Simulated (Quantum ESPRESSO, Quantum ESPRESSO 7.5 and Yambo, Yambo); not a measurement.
**Quasiparticle gap of AgBr (Fm-3m) in Yambo**

How does a plane-wave GW calculation on AgBr (Fm-3m) run from the first input to the gap?

Main program and level: Quantum ESPRESSO 7.5 and Yambo 5.3.0; PBE and many-body steps on it, plane waves.

The database entry behind the starting cell differs from later determinations by our own check (about 0.6 % short of the room-temperature cell), so it need not match the best structure at ambient conditions.

### 1. The starting structure

The structure is cubic, space group Fm-3m (No. 225). Conventional cell: a = 5.740 Å, b = 5.740 Å, c = 5.740 Å, α = 90.00°, β = 90.00°, γ = 90.00°. Nearest to Ag lie 6 Br at 2.87 Å. Br has 6 Ag at 2.87 Å nearest. Farther neighbours and most contacts between anions are not listed.

The cell and positions come from the Crystallography Open Database and are kept as given unless a step says otherwise.

### 2. Ground state

This step: Quantum ESPRESSO 7.5; DFT, PBE with spin-orbit coupling, plane waves, norm-conserving pseudopotentials.

The ground-state density comes first.

File pw.in:

```
&control
  calculation = 'scf'
  prefix = 'x'
  outdir = 'o'
  pseudo_dir = 'pseudo'
/
&system
  ibrav = 0
  nat = 2
  ntyp = 2
  ecutwfc = 74.0
  nbnd = 36
  force_symmorphic = .true.
  noncolin = .true.
  lspinorb = .true.
/
&electrons
  conv_thr = 1e-10
  electron_maxstep = 80
  mixing_beta = 0.5
/
ATOMIC_SPECIES
  Ag 107.87 Ag.upf
  Br 79.904 Br.upf
CELL_PARAMETERS angstrom
  -0.0000000000 2.8701500000 2.8701500000
  2.8701500000 0.0000000000 2.8701500000
  2.8701500000 2.8701500000 0.0000000000
ATOMIC_POSITIONS crystal
  Ag 0.0000000000 0.0000000000 0.0000000000
  Br 0.5000000000 0.5000000000 0.5000000000
K_POINTS automatic
  6 6 6 0 0 0
```

Started as:

```sh
$ OMP_NUM_THREADS=1 mpirun -n 4 pw.x -nk 4 -in pw.in > pw.out
```

Output:

```text
Program PWSCF v.7.5 starts

     This program is part of the open-source Quantum ESPRESSO suite
     for quantum simulation of materials; please cite
         "P. Giannozzi et al., J. Phys.:Condens. Matter 21 395502 (2009);
         "P. Giannozzi et al., J. Phys.:Condens. Matter 29 465901 (2017);
         "P. Giannozzi et al., J. Chem. Phys. 152 154105 (2020);
     in publications or presentations arising from this work. More details at
     Message from routine setup:
     using ibrav=0 with symmetry is DISCOURAGED, use correct ibrav instead

     G-vector sticks info

     bravais-lattice index     =            0
     lattice parameter (alat)  =       7.6704  a.u.
     unit-cell volume          =     319.1100 (a.u.)^3
     number of atoms/cell      =            2
     number of atomic types    =            2
     number of electrons       =        26.00
     number of Kohn-Sham states=           36
     kinetic-energy cutoff     =      74.0000  Ry
     charge density cutoff     =     296.0000  Ry
     scf convergence threshold =      1.0E-10
     mixing beta               =       0.5000
     number of iterations used =            8  plain     mixing
     Exchange-correlation= PBE
                           (   1   4   3   4   0   0   0)
     Non magnetic calculation with spin-orbit

     celldm(1)=   7.670408  celldm(2)=   0.000000  celldm(3)=   0.000000
     celldm(4)=   0.000000  celldm(5)=   0.000000  celldm(6)=   0.000000

     crystal axes: (cart. coord. in units of alat)
               a(1) = (  -0.000000   0.707107   0.707107 )
               a(2) = (   0.707107   0.000000   0.707107 )
               a(3) = (   0.707107   0.707107   0.000000 )

     reciprocal axes: (cart. coord. in units 2 pi/alat)
               b(1) = ( -0.707107  0.707107  0.707107 )
               b(2) = (  0.707107 -0.707107  0.707107 )
               b(3) = (  0.707107  0.707107 -0.707107 )
     Pseudo is Norm-conserving + core correction, Zval = 19.0
     Generated using ONCVPSP code by D. R. Hamann
     Using radial grid of 1538 points, 10 beta functions with:
     Pseudo is Norm-conserving + core correction, Zval =  7.0
     Generated using ONCVPSP code by D. R. Hamann
     Using radial grid of 1110 points, 10 beta functions with:
     Ag               19.00   107.87000     Ag( 1.00)
     Br                7.00    79.90400     Br( 1.00)

     48 Sym. Ops., with inversion, found

   Cartesian axes

     site n.     atom                  positions (alat units)
         1        Ag     tau(   1) = (   0.0000000   0.0000000   0.0000000  )
         2        Br     tau(   2) = (   0.7071068   0.7071068   0.7071068  )

     number of k points=    16
                       cart. coord. in units 2pi/alat
        k(    1) = (   0.0000000   0.0000000   0.0000000), wk =   0.0046296
        k(    2) = (   0.1178511   0.1178511  -0.1178511), wk =   0.0370370
        k(    3) = (   0.2357023   0.2357023  -0.2357023), wk =   0.0370370
        k(    4) = (  -0.3535534  -0.3535534   0.3535534), wk =   0.0185185
        k(    5) = (   0.2357023   0.0000000  -0.0000000), wk =   0.0277778
        k(    6) = (   0.3535534   0.1178511  -0.1178511), wk =   0.1111111
        k(    7) = (  -0.2357023  -0.4714045   0.4714045), wk =   0.1111111
        k(    8) = (  -0.1178511  -0.3535534   0.3535534), wk =   0.1111111
        k(    9) = (   0.0000000  -0.2357023   0.2357023), wk =   0.0555556
        k(   10) = (   0.4714045   0.0000000  -0.0000000), wk =   0.0277778
     [... 4 further rows ...]
        k(   15) = (  -0.1178511  -0.3535534   0.5892557), wk =   0.1111111
        k(   16) = (  -0.7071068   0.2357023   0.0000000), wk =   0.0555556

     Dense  grid:    27317 G-vectors     FFT dimensions: (  45,  45,  45)

     Initial potential from superposition of free atoms

     starting charge      25.9995, renormalised to      26.0000
     Starting wfcs are   28 randomized atomic wfcs +    8 random wfcs

     per-process dynamical memory:    56.5 Mb

     Self-consistent Calculation

     iteration #  1     ecut=    74.00 Ry     beta= 0.50

     Threshold (ethr) on eigenvalues was too large:
     Diagonalizing with lowered threshold

     total energy              =    -341.51519266 Ry
     estimated scf accuracy    <       0.02640601 Ry

     iteration #  2     ecut=    74.00 Ry     beta= 0.50

     total energy              =    -341.52249317 Ry
     estimated scf accuracy    <       0.00483755 Ry

     iteration #  3     ecut=    74.00 Ry     beta= 0.50

     total energy              =    -341.52336796 Ry
     estimated scf accuracy    <       0.00029474 Ry

     iteration #  4     ecut=    74.00 Ry     beta= 0.50

     total energy              =    -341.52339142 Ry
     estimated scf accuracy    <       0.00002671 Ry

     iteration #  5     ecut=    74.00 Ry     beta= 0.50

     total energy              =    -341.52339394 Ry
     estimated scf accuracy    <       0.00000094 Ry

     iteration #  6     ecut=    74.00 Ry     beta= 0.50

     total energy              =    -341.52339409 Ry
     estimated scf accuracy    <       0.00000004 Ry

     iteration #  7     ecut=    74.00 Ry     beta= 0.50

     total energy              =    -341.52339410 Ry
     estimated scf accuracy    <       0.00000001 Ry

     iteration #  8     ecut=    74.00 Ry     beta= 0.50

     End of self-consistent calculation

          k = 0.0000 0.0000 0.0000 (  3479 PWs)   bands (ev):

   -81.8369 -81.8369 -48.8907 -48.8907 -43.8086 -43.8086 -43.8086 -43.8086
    -6.8280  -6.8280   5.1325   5.1325   5.1325   5.1325   5.6623   5.6623
     5.6635   5.6635   5.6635   5.6635   5.9470   5.9470   6.4989   6.4989
     6.4989   6.4989   8.9246   8.9246  18.1491  18.1491  18.1491  18.1491
    18.2347  18.2347  19.4265  19.4265

          k = 0.1179 0.1179-0.1179 (  3443 PWs)   bands (ev):

   -81.8367 -81.8367 -48.8908 -48.8908 -43.8089 -43.8089 -43.8086 -43.8086
    -6.7230  -6.7230   4.7456   4.7456   4.7792   4.7792   4.8131   4.8131
     5.5292   5.5292   5.5716   5.5716   5.9976   5.9976   6.9505   6.9505
     7.1353   7.1353  10.2391  10.2391  16.2873  16.2873  17.3132  17.3132
    17.4893  17.4893  19.1833  19.1843

          k = 0.2357 0.2357-0.2357 (  3428 PWs)   bands (ev):

   -81.8367 -81.8367 -48.8910 -48.8910 -43.8096 -43.8096 -43.8087 -43.8087
    -6.4984  -6.4984   3.4882   3.4882   4.2446   4.2446   4.2577   4.2577
     5.6096   5.6096   5.6807   5.6807   6.1106   6.1106   7.8178   7.8178
     7.9691   7.9691  11.7482  11.7482  14.8976  14.8976  15.6135  15.6135
    15.8216  15.8216  19.5961  19.5961

          k =-0.3536-0.3536 0.3536 (  3426 PWs)   bands (ev):

     [... further k-points ...]

     highest occupied, lowest unoccupied level (ev):     8.3371    8.9246

!    total energy              =    -341.52339410 Ry
     estimated scf accuracy    <          3.4E-11 Ry

     The total energy is the sum of the following terms:
     one-electron contribution =    -189.11075296 Ry
     hartree contribution      =     104.35347938 Ry
     xc contribution           =     -56.75289887 Ry
     ewald contribution        =    -200.01322165 Ry

     convergence has been achieved in   8 iterations

     XML data file, charge density, pseudopotentials, collected wavefunctions

=------------------------------------------------------------------------------=
   JOB DONE.
=------------------------------------------------------------------------------=
```

The job ended after 20 s (4 MPI ranks of Arm Neoverse V1, shared host; peak memory 0.46 GiB; 79 s of CPU time).

Numbers from this step:

```yaml
total_energy: -4646.6625 eV
gap: 0.5876 eV
k_of_the_valence_top: 0, 0, -0.5
k_of_the_conduction_bottom: 0, 0, 0
least_direct_gap: 2.426 eV
```

The gap is indirect, with the least direct gap 1.84 eV higher.

### 3. Bands along the symmetry lines

Levels along a band path, at the cheap level, show where the edges lie and whether the meshes to come will hold them.

File pw.in:

```
&control
  calculation = 'bands'
  prefix = 'x'
  outdir = 'o'
  pseudo_dir = 'pseudo'
/
&system
  ibrav = 0
  nat = 2
  ntyp = 2
  ecutwfc = 74.0
  nbnd = 38
  force_symmorphic = .true.
  noncolin = .true.
  lspinorb = .true.
/
&electrons
  conv_thr = 1e-9
  electron_maxstep = 80
  diago_full_acc = .true.
  diago_thr_init = 5e-6
/
ATOMIC_SPECIES
  Ag 107.87 Ag.upf
  Br 79.904 Br.upf
CELL_PARAMETERS angstrom
  -0.0000000000 2.8701500000 2.8701500000
  2.8701500000 0.0000000000 2.8701500000
  2.8701500000 2.8701500000 0.0000000000
ATOMIC_POSITIONS crystal
  Ag 0.0000000000 0.0000000000 0.0000000000
  Br 0.5000000000 0.5000000000 0.5000000000
K_POINTS crystal
  50
  0.00000000 0.00000000 0.00000000 1
  0.06250000 0.00000000 0.06250000 1
  0.12500000 0.00000000 0.12500000 1
  0.18750000 0.00000000 0.18750000 1
  0.25000000 0.00000000 0.25000000 1
  0.31250000 0.00000000 0.31250000 1
  0.37500000 0.00000000 0.37500000 1
  0.43750000 0.00000000 0.43750000 1
  0.50000000 0.00000000 0.50000000 1
  0.51562500 0.03125000 0.51562500 1
  0.53125000 0.06250000 0.53125000 1
  0.54687500 0.09375000 0.54687500 1
  0.56250000 0.12500000 0.56250000 1
  0.57812500 0.15625000 0.57812500 1
  0.59375000 0.18750000 0.59375000 1
  0.60937500 0.21875000 0.60937500 1
  0.62500000 0.25000000 0.62500000 1
  0.37500000 0.37500000 0.75000000 1
  0.32812500 0.32812500 0.65625000 1
  0.28125000 0.28125000 0.56250000 1
  0.23437500 0.23437500 0.46875000 1
  0.18750000 0.18750000 0.37500000 1
  0.14062500 0.14062500 0.28125000 1
  0.09375000 0.09375000 0.18750000 1
  0.04687500 0.04687500 0.09375000 1
  0.00000000 0.00000000 0.00000000 1
  0.06250000 0.06250000 0.06250000 1
  0.12500000 0.12500000 0.12500000 1
  0.18750000 0.18750000 0.18750000 1
  0.25000000 0.25000000 0.25000000 1
  0.31250000 0.31250000 0.31250000 1
  0.37500000 0.37500000 0.37500000 1
  0.43750000 0.43750000 0.43750000 1
  0.50000000 0.50000000 0.50000000 1
  0.50000000 0.46875000 0.53125000 1
  0.50000000 0.43750000 0.56250000 1
  0.50000000 0.40625000 0.59375000 1
  0.50000000 0.37500000 0.62500000 1
  0.50000000 0.34375000 0.65625000 1
  0.50000000 0.31250000 0.68750000 1
  0.50000000 0.28125000 0.71875000 1
  0.50000000 0.25000000 0.75000000 1
  0.50000000 0.21875000 0.71875000 1
  0.50000000 0.18750000 0.68750000 1
  0.50000000 0.15625000 0.65625000 1
  0.50000000 0.12500000 0.62500000 1
  0.50000000 0.09375000 0.59375000 1
  0.50000000 0.06250000 0.56250000 1
  0.50000000 0.03125000 0.53125000 1
  0.50000000 0.00000000 0.50000000 1
```

Output:

```text
[banner, memory and clock lines left out]
Program PWSCF v.7.5 starts

     Atomic positions and unit cell read from directory:
     o/x.save/

     Message from routine setup:
     using ibrav=0 with symmetry is DISCOURAGED, use correct ibrav instead

     G-vector sticks info

     bravais-lattice index     =            0
     lattice parameter (alat)  =       7.6704  a.u.
     unit-cell volume          =     319.1100 (a.u.)^3
     number of atoms/cell      =            2
     number of atomic types    =            2
     number of electrons       =        26.00
     number of Kohn-Sham states=           38
     kinetic-energy cutoff     =      74.0000  Ry
     charge density cutoff     =     296.0000  Ry
     Exchange-correlation= PBE
                           (   1   4   3   4   0   0   0)
     Non magnetic calculation with spin-orbit

     celldm(1)=   7.670408  celldm(2)=   0.000000  celldm(3)=   0.000000
     celldm(4)=   0.000000  celldm(5)=   0.000000  celldm(6)=   0.000000

     crystal axes: (cart. coord. in units of alat)
               a(1) = (  -0.000000   0.707107   0.707107 )
               a(2) = (   0.707107   0.000000   0.707107 )
               a(3) = (   0.707107   0.707107   0.000000 )

     reciprocal axes: (cart. coord. in units 2 pi/alat)
               b(1) = ( -0.707107  0.707107  0.707107 )
               b(2) = (  0.707107 -0.707107  0.707107 )
               b(3) = (  0.707107  0.707107 -0.707107 )
     Pseudo is Norm-conserving + core correction, Zval = 19.0
     Generated using ONCVPSP code by D. R. Hamann
     Using radial grid of 1538 points, 10 beta functions with:
     Pseudo is Norm-conserving + core correction, Zval =  7.0
     Generated using ONCVPSP code by D. R. Hamann
     Using radial grid of 1110 points, 10 beta functions with:
     Ag               19.00   107.87000     Ag( 1.00)
     Br                7.00    79.90400     Br( 1.00)

     48 Sym. Ops., with inversion, found

   Cartesian axes

     site n.     atom                  positions (alat units)
         1        Ag     tau(   1) = (   0.0000000   0.0000000   0.0000000  )
         2        Br     tau(   2) = (   0.7071068   0.7071068   0.7071068  )

     number of k points=    50
                       cart. coord. in units 2pi/alat
        k(    1) = (   0.0000000   0.0000000   0.0000000), wk =   0.0200000
        k(    2) = (   0.0000000   0.0883883   0.0000000), wk =   0.0200000
        k(    3) = (   0.0000000   0.1767767   0.0000000), wk =   0.0200000
[...]
[... 38 further rows ...]
        k(   49) = (   0.0441942   0.7071068   0.0000000), wk =   0.0200000
        k(   50) = (   0.0000000   0.7071068   0.0000000), wk =   0.0200000

     Dense  grid:    27317 G-vectors     FFT dimensions: (  45,  45,  45)

     The potential is recalculated from file :
     o/x.save/charge-density

     Starting wfcs are   28 randomized atomic wfcs +   10 random wfcs

     Band Structure Calculation

     End of band structure calculation

          k = 0.0000 0.0000 0.0000 (  3479 PWs)   bands (ev):

   -81.8368 -81.8368 -48.8906 -48.8906 -43.8085 -43.8085 -43.8085 -43.8085
    -6.8279  -6.8279   5.1326   5.1326   5.1326   5.1326   5.6624   5.6624
     5.6636   5.6636   5.6636   5.6636   5.9470   5.9470   6.4989   6.4989
[...]
18.2347  18.2347  19.4265  19.4265  19.6021  19.6022

          k = 0.0000 0.0884 0.0000 (  3447 PWs)   bands (ev):

[...]
18.0570  18.0570  18.7203  18.7203  20.0118  20.0119

          k = 0.0000 0.1768 0.0000 (  3447 PWs)   bands (ev):

[...]
17.6876  17.6876  17.8170  17.8170  21.0272  21.0940

          k =-0.0000 0.2652 0.0000 (  3447 PWs)   bands (ev):

[...]
k = 0.0000 0.4419-0.0000 (  3435 PWs)   bands (ev):

[...]
k =-0.0000 0.5303 0.0000 (  3427 PWs)   bands (ev):

[...]
k = 0.0000 0.6187-0.0000 (  3418 PWs)   bands (ev):

[...]
k = 0.4640 0.4640-0.0000 (  3448 PWs)   bands (ev):

[...]
k = 0.3315 0.3315-0.0000 (  3431 PWs)   bands (ev):

[...]
k = 0.3094 0.7071-0.0000 (  3406 PWs)   bands (ev):

[...]
k = 0.2210 0.7071-0.0000 (  3402 PWs)   bands (ev):

[...]
k = 0.1768 0.7071-0.0000 (  3410 PWs)   bands (ev):

[...]
k = 0.0442 0.7071 0.0000 (  3410 PWs)   bands (ev):

[...]
18.9909  18.9909  19.4687  19.4687  23.1121  23.1121

          k = 0.0000 0.7071 0.0000 (  3378 PWs)   bands (ev):

[...]
5.5559   5.5559   5.5755   5.5755   5.6723   5.6723   6.0437   6.0437
     6.1563   6.1563   9.8537   9.8537  15.3120  15.3120  17.3161  17.3161
    19.0768  19.0768  19.5170  19.5170  23.1992  23.2056

     XML data file, pseudopotentials, collected wavefunctions
```

Wall time 22 s (4 MPI ranks); peak memory 0.33 GiB.

This step gave:

| Item | Value |
| --- | --- |
| gap | 0.5875 eV |
| k of the valence top | 0.5, 0.5, 0.5 |
| k of the conduction bottom | 0, 0, 0 |
| least direct gap | 2.426 eV |

The gap is 0.588 eV, as in the run before at this level.

The electronic bands at the labelled points (eV, zero at the top of the highest filled band):

```tsv
point	band 23	band 24	band 25	band 26	band 27	band 28	band 29	band 30
Γ	-1.84	-1.84	-1.84	-1.84	0.59	0.59	9.81	9.81
halfway	-1.78	-1.78	-1.68	-1.68	3.20	3.20	6.60	6.60
X	-2.29	-2.29	-2.18	-2.18	1.52	1.52	6.97	6.97
halfway	-2.09	-2.09	-2.02	-2.02	1.93	1.93	6.98	6.98
U	-2.01	-2.01	-1.27	-1.27	2.88	2.88	6.74	6.74
jump to K	-2.01	-2.01	-1.27	-1.27	2.88	2.88	6.74	6.74
halfway	-1.84	-1.84	-0.28	-0.28	3.70	3.70	6.38	6.38
Γ	-1.84	-1.84	-1.84	-1.84	0.59	0.59	9.81	9.81
halfway	-0.92	-0.92	-0.76	-0.76	2.79	2.79	7.06	7.06
L	-0.14	-0.14	0.00	0.00	3.64	3.64	6.51	6.51
halfway	-1.26	-1.26	-0.68	-0.68	4.41	4.41	5.16	5.16
W	-2.18	-2.18	-1.58	-1.58	3.70	3.70	7.04	7.04
halfway	-2.25	-2.25	-1.81	-1.81	2.37	2.37	7.07	7.07
X	-2.29	-2.29	-2.18	-2.18	1.52	1.52	6.97	6.97
```

(Part 1 of 3 ends here.)

[Paths, hosts, dates, memory and timing lines, banners, echoed tables and standing remarks are left out of the program output.]

[Logs are printed without paths, hosts, clocks, repeated set-up lines and the standing remarks that a program may print on its own settings, such as how far it seeks lower states.]

[Runs of the session that timed out or met a known fault of the program may be left out.]

[Hosts, paths, dates, database ids (printed as entryN), source tags and the programs' standing remarks are cut or masked in the printed files.]
